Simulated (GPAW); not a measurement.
## KMgF3: convergence and level of theory in optics

Settings are changed, step by step, from a base run on KMgF3.

Program: GPAW 26.7.0. Level of theory: DFT, PBE, plane-wave PAW (GPAW data sets), scalar-relativistic, RPA, optical limit. Results are calculated unless marked as measured.

### 1. Starting point

It takes space group Pm-3m (No. 221, cubic). The conventional cell has a = 3.986 Å, b = 3.986 Å, c = 3.986 Å, α = 90.00°, β = 90.00°, γ = 90.00°. Nearest to K lie 12 F at 2.82 Å. Mg has 6 F at 1.99 Å nearest. Nearest to F lie 2 Mg at 1.99 Å and 4 K at 2.82 Å. Farther neighbours and most contacts between anions are not listed.

Structure file:

```cif
data_structure
_symmetry_space_group_name_H-M 'P 1'
_symmetry_Int_Tables_number 1
_cell_length_a 3.9859
_cell_length_b 3.9859
_cell_length_c 3.9859
_cell_angle_alpha 90.000
_cell_angle_beta 90.000
_cell_angle_gamma 90.000
_cell_volume 63.33
loop_
_atom_site_label
_atom_site_type_symbol
_atom_site_fract_x
_atom_site_fract_y
_atom_site_fract_z
_atom_site_occupancy
K1 K 0.50000 0.50000 0.50000 1
Mg2 Mg 0.00000 0.00000 0.00000 1
F3 F 0.00000 0.00000 0.50000 1
F4 F 0.00000 0.50000 0.00000 1
F5 F 0.50000 0.00000 0.00000 1
```

### 2. Ground state

The self-consistent density comes first; it also tells whether there is a gap, which decides the occupations and the need for a Drude term.

This step: DFT, PBE, plane-wave PAW (GPAW data sets), scalar-relativistic, ground state (GPAW 26.7.0).

gs.py reads:

```python
from ase import Atoms
from ase.dft.bandgap import bandgap
from gpaw import GPAW, PW, FermiDirac

atoms = Atoms(['K', 'Mg', 'F', 'F', 'F'],
              cell=[[3.985900000000, 0.000000000000, 0.000000000000],
                    [0.000000000000, 3.985900000000, 0.000000000000],
                    [0.000000000000, 0.000000000000, 3.985900000000]],
              scaled_positions=[[0.500000000000, 0.500000000000, 0.500000000000],
                                [0.000000000000, 0.000000000000, 0.000000000000],
                                [0.000000000000, 0.000000000000, 0.500000000000],
                                [0.000000000000, 0.500000000000, 0.000000000000],
                                [0.500000000000, 0.000000000000, 0.000000000000]],
              pbc=[True, True, True])
atoms.calc = GPAW(mode=PW(500), xc='PBE', kpts={'size': (6, 6, 6), 'gamma': True},
                  occupations=FermiDirac(0.05), maxiter=150, txt='gs.txt')
print('energy (eV)', atoms.get_potential_energy())
print('Fermi level (eV)', atoms.calc.get_fermi_level())
print('valence electrons', atoms.calc.get_number_of_electrons())
print('gap (eV)', bandgap(atoms.calc, output=None)[0])
print('direct gap (eV)', bandgap(atoms.calc, direct=True, output=None)[0])
atoms.calc.write('gs.gpw')
```

Started as:

```bash
> OMP_NUM_THREADS=1 python gs.py
```

Numbers of over 12 decimals in the logs are rounded to 6 here.

Output:

```text
__  _  _
 | _ |_)|_||  |
 |__||  | ||/\| - 26.7.0

Versions:
  Python: 3.12.14
  ASE:    3.29.0
  Numpy:  2.5.5
  Scipy:  1.18.1
  Libxc:  7.0.0

Input parameters:
  mode=PW(ecut=500.0),
  kpts=MonkhorstPack(size=(6, 6, 6), gamma=True),
  maxiter=150,
  occupations=Occupations(name='fermi-dirac', width=0.05, fixmagmom=False),
  xc=XC(name='PBE')

Diagonalizing LCAO Hamiltonian
Converting LCAO to pw mode
   .---------.
[...]
|         23 |        17.494 |     0.000 |
|         24 |        17.494 |     0.000 |

Gap: 7.318 eV
Transition (v -> c):
  (s=0, k=19, n=19, [0.50, 0.50, 0.50]) -> (s=0, k=0, n=20, [0.00, 0.00, 0.00])
Direct/indirect transitions are different
Direct gap: 7.635 eV
Transition at: (s=0, k=0, n=19, [0.00, 0.00, 0.00])

--- standard output ---
energy (eV) -24.197268
Fermi level (eV) 2.934204
valence electrons 40.0
gap (eV) 7.318192
direct gap (eV) 7.635153
[key lines of the parts left out:]
Converged in 9 steps
Free energy:     -24.197268
dipole moment: (-29.498095, -29.498095, -29.498095)  # |e|*Ang
```

Run time: 17 s. Hardware: 1 thread of Arm Neoverse V1, shared host; peak memory 0.16 GiB.

Read-outs, printed or worked out from the files:

| Property | Result |
| --- | --- |
| energy | -24.20 eV |
| Fermi energy | 2.934 eV |
| gap on the k-mesh | 7.318 eV |
| direct gap on the mesh | 7.635 eV |
| electrons | 40 |

There is a gap, 7.32 eV on this mesh (points off the mesh can give less), so no carriers' term is needed.

### 3. Bands for the response

At the fixed density, many empty bands are solved on the mesh of the response, since the spectrum sums over them.

This step: DFT, PBE, plane-wave PAW (GPAW data sets), scalar-relativistic, bands at fixed density (GPAW 26.7.0).

nscf.py reads:

```python
from ase.dft.bandgap import bandgap
from gpaw import GPAW, FermiDirac

calc = GPAW('gs.gpw').fixed_density(kpts={'size': (8, 8, 8), 'gamma': True}, nbands=49, convergence={'bands': 43},
                                    occupations=FermiDirac(0.001), txt='nscf.txt')
print('gap (eV)', bandgap(calc, output=None)[0])
print('direct gap (eV)', bandgap(calc, direct=True, output=None)[0])
print('top band over the Fermi level (eV)', min(calc.get_eigenvalues(kpt=k)[42] for k in range(len(calc.get_ibz_k_points()))) - calc.get_fermi_level())
calc.write('full.gpw', mode='all')
```

Started as:

```bash
> OMP_NUM_THREADS=1 python nscf.py
```

Output:

```text
Diagonalizing LCAO Hamiltonian
Converting LCAO to pw mode
convergence criteria:
- Maximum integral of absolute [eigenst]ate change: 4e-08 eV^2 / valence electron
maximum number of iterations: 150

SCF iterations
|iter     |      energy | eigst |  dens |
|iter:   1||             | +3.19 |       |
|iter:   2||             | +2.04 |       |
|iter:   3||             | +1.18 |       |
[...]
|iter:  11||             | -6.18 |       |
|iter:  12||             | -6.97 |       |
|iter:  13||             | -7.62c|       |
SCF steps: 13
  __  _  _
 | _ |_)|_||  |
 |__||  | ||/\| - 26.7.0

Versions:
  Python: 3.12.14
  ASE:    3.29.0
  Numpy:  2.5.5
  Scipy:  1.18.1
  Libxc:  7.0.0

Input parameters:
  mode=PW(ecut=500.0),
  convergence={'bands': 43},
  gpts=array([21, 21, 21]),
  kpts=MonkhorstPack(size=(8, 8, 8), gamma=True),
  maxiter=150,
  nbands=49,
  occupations=Occupations(name='fermi-dirac', width=0.001, fixmagmom=False),
  parallel={},
  xc=XC(name='PBE')

--- standard output ---
gap (eV) 7.316808
direct gap (eV) 7.635153
top band over the Fermi level (eV) 25.985161
```

Elapsed: 68 s, on 1 thread; peak memory 0.21 GiB.

Read-outs, printed or worked out from the files:

- gap on the k-mesh: 7.317 eV

### 4. Dielectric function, RPA

Transitions between filled and empty bands, summed over the zone, give the optical response, so mesh, band count and broadening shape it.

The induced potential is part of this response.

This step: DFT, PBE, plane-wave PAW (GPAW data sets), scalar-relativistic, RPA, optical limit (GPAW 26.7.0).

df.py reads:

```python
from gpaw.response.df import DielectricFunction

df = DielectricFunction('full.gpw', frequencies={'type': 'nonlinear', 'domega0': 0.03, 'omega2': 8},
                        ecut=60,
                        eta=0.15,
                        nbands=43,
                        txt='df.txt')
for direction in ['x']:
    df.get_dielectric_function(xc='RPA', direction=direction, filename=f'df_{direction}.csv')
```

Started as:

```bash
> OMP_NUM_THREADS=1 python df.py
```

Output:

```text
Using integrator: PointIntegrator
NonLinearFrequencyDescriptor(from 0.000 to 101.651 eV, 542 points)
Nonperiodic BCs:  [False False False]
Using integrator: PointIntegrator
NonLinearFrequencyDescriptor(from 0.000 to 101.651 eV, 542 points)
Nonperiodic BCs:  [False False False]

Calculating chi0 body with:
    Ground state adapter containing:
    Number of spins: 1
    Number of kpoints: 512
    Number of irreducible kpoints: 35
    Number of completely occupied states: 20
    Number of partially occupied states: 20

    Linear response parametrization:
    q_c: [0.0, 0.0, 0.0]
[...]
Calculating chi0 optical extensions with:
    Ground state adapter containing:
    Number of spins: 1
    Number of kpoints: 512
    Number of irreducible kpoints: 35
    Number of completely occupied states: 20
    Number of partially occupied states: 20

    Linear response parametrization:
    Number of frequency points: 542
    Planewave cutoff: 60.0
    Number of bands: 43
    Number of planewaves: 81
    Broadening (eta): 0.15
Integrating chi0 head and wings.

Symmetries of q_c:
    Direct symmetries (Uq -> q): 48
    Indirect symmetries (TUq -> q): 0
In total 48 allowed symmetries.

35 groups of equivalent kpoints. 93.1640625% reduction.

Integral kind: spectral function wings
```

The job ended after 13 s (1 thread; peak memory 0.4 GiB).

Numbers from this step:

* electronic dielectric constant ε∞, mean over x, y and z (by symmetry where fewer were run): 1.948
* main peak of Im epsilon, first axis: 11.50 eV

The Im ε, E ∥ x has structure finer than the step of the table below, so its rows give means over 1 eV, whole bins alone (the curve runs from 0 to 21.9 eV). Peaks (eV: height): 11.5: 2.27, 16.3: 1.13, 19.2: 1.71.

Values under the direct gap are tails of Lorentzian lines. Im ε, E ∥ x against photon energy; means over each step:

```
photon energy (eV)  Im ε, E ∥ x
                 1      0.00143
                 2      0.00300
                 3      0.00488
                 4      0.00739
                 5       0.0112
                 6       0.0182
                 7       0.0423
                 8        0.303
                 9        0.554
                10        0.830
                11         1.82
                12         1.62
                13         1.20
                14        0.699
                15        0.802
                16        0.968
                17        0.923
                18         1.30
                19         1.60
                20         1.49
                21         1.19
```

### 5. ALDA kernel

The adiabatic LDA kernel adds short-range exchange and correlation to the response; in crystals it binds no excitons.

This step: DFT, PBE, plane-wave PAW (GPAW data sets), scalar-relativistic, linear-response TDDFT with the ALDA kernel, optical limit (GPAW 26.7.0).

Changes to df.py since step 4:

```diff
@@ -8,2 +8,2 @@
 for direction in ['x']:
-    df.get_dielectric_function(xc='RPA', direction=direction, filename=f'df_{direction}.csv')
+    df.get_dielectric_function(xc='ALDA', direction=direction, filename=f'df_{direction}.csv')
```

Started as:

```bash
> OMP_NUM_THREADS=1 python df.py
```

Output:

```text
Using integrator: PointIntegrator
NonLinearFrequencyDescriptor(from 0.000 to 101.651 eV, 542 points)
Nonperiodic BCs:  [False False False]
Using integrator: PointIntegrator
NonLinearFrequencyDescriptor(from 0.000 to 101.651 eV, 542 points)
Nonperiodic BCs:  [False False False]

Calculating chi0 body with:
    Ground state adapter containing:
    Number of spins: 1
    Number of kpoints: 512
    Number of irreducible kpoints: 35
    Number of completely occupied states: 20
    Number of partially occupied states: 20

    Linear response parametrization:
    q_c: [0.0, 0.0, 0.0]
[...]
Calculating chi0 optical extensions with:
    Ground state adapter containing:
    Number of spins: 1
    Number of kpoints: 512
    Number of irreducible kpoints: 35
    Number of completely occupied states: 20
    Number of partially occupied states: 20

    Linear response parametrization:
    Number of frequency points: 542
    Planewave cutoff: 60.0
    Number of bands: 43
    Number of planewaves: 81
    Broadening (eta): 0.15
Integrating chi0 head and wings.

Symmetries of q_c:
    Direct symmetries (Uq -> q): 48
    Indirect symmetries (TUq -> q): 0
In total 48 allowed symmetries.

35 groups of equivalent kpoints. 93.1640625% reduction.

Integral kind: spectral function wings
```

The job ended after 18 s (1 thread; peak memory 0.72 GiB).

Numbers from this step:

* electronic dielectric constant ε∞, mean over x, y and z (by symmetry where fewer were run): 1.997
* main peak of Im epsilon, first axis: 11.43 eV

The runs together. Table of Im ε by photon energy; read off at these points:

```
photon energy (eV)  base run  ALDA kernel
              0.00         0            0
              0.50    7.1e-4       7.5e-4
              1.00   0.00143      0.00152
              1.50   0.00218      0.00232
              2.00   0.00299      0.00318
              2.50   0.00387      0.00412
              3.00   0.00486      0.00517
              3.50   0.00600      0.00638
              4.00   0.00734      0.00782
              4.50   0.00899      0.00957
              5.00    0.0111       0.0118
              5.50    0.0138       0.0147
              6.00    0.0178       0.0190
              6.50    0.0241       0.0257
              7.00    0.0368       0.0391
              7.50    0.0906       0.0956
              8.00     0.337        0.355
              8.50     0.416        0.439
              9.00     0.728        0.777
              9.09     0.761        0.808
              9.50     0.540        0.585
             10.00     0.849        0.930
             10.50      1.25         1.42
             11.00      1.84         2.06
             11.40      2.23         2.36
             11.50      2.27         2.34
             12.00      1.48         1.43
             12.50      1.19         1.19
             13.00      1.27         1.33
             13.50     0.996         1.02
             14.00     0.593        0.630
             14.50     0.751        0.858
             14.77     0.931         1.00
             15.00     0.807        0.836
             15.50     0.742        0.778
             16.00     0.977         1.07
             16.34      1.13         1.23
             16.50      1.01         1.07
             17.00     0.843        0.928
             17.50      1.10         1.25
             18.00      1.35         1.46
             18.50      1.42         1.56
             19.00      1.62         1.78
             19.21      1.71         1.88
             19.50      1.63         1.77
             20.00      1.54         1.59
             20.50      1.37         1.47
             21.00      1.12         1.15
             21.50     0.977         1.02
```

ε∞ goes from 1.95 to 2.00 and the main peak goes from 11.5 to 11.4 eV, at about the same cost with the bands' step included (this step alone took 18 s, against 13 s).

### 6. What came out

| Property | Result |
| --- | --- |
| electronic dielectric constant ε∞, mean over x, y and z (by symmetry where fewer were run) (RPA) | 1.95 |
| main peak of Im epsilon, first axis | 11.5 eV |

In words: ε∞ moves in “ALDA kernel” (+3 %). On the mesh the gap is 7.32 eV and the least direct gap 7.64 eV, so on this mesh the band edges lie at different points. In the base spectrum excitons and phonon-assisted transitions are missing; PBE gaps are as a rule too small, which pulls the onset down and ε∞ up. The sum runs over mesh points, so small or evenly spaced maxima can still be ripples of the mesh. In this version of GPAW the matrix elements of the optical limit are incomplete, which can lower ε − 1 by up to a tenth where first-row anions or d states rule, and shift it by more in d metals.

[Machine, clock and banner lines and Python warnings are left out of the logs.]

[Logs are printed without paths, hosts, clocks, repeated set-up lines and the standing remarks that a program may print on its own settings, such as how far it seeks lower states.]

[Hosts, paths, dates, database ids (printed as entryN), source tags and the programs' standing remarks are cut or masked in the printed files.]
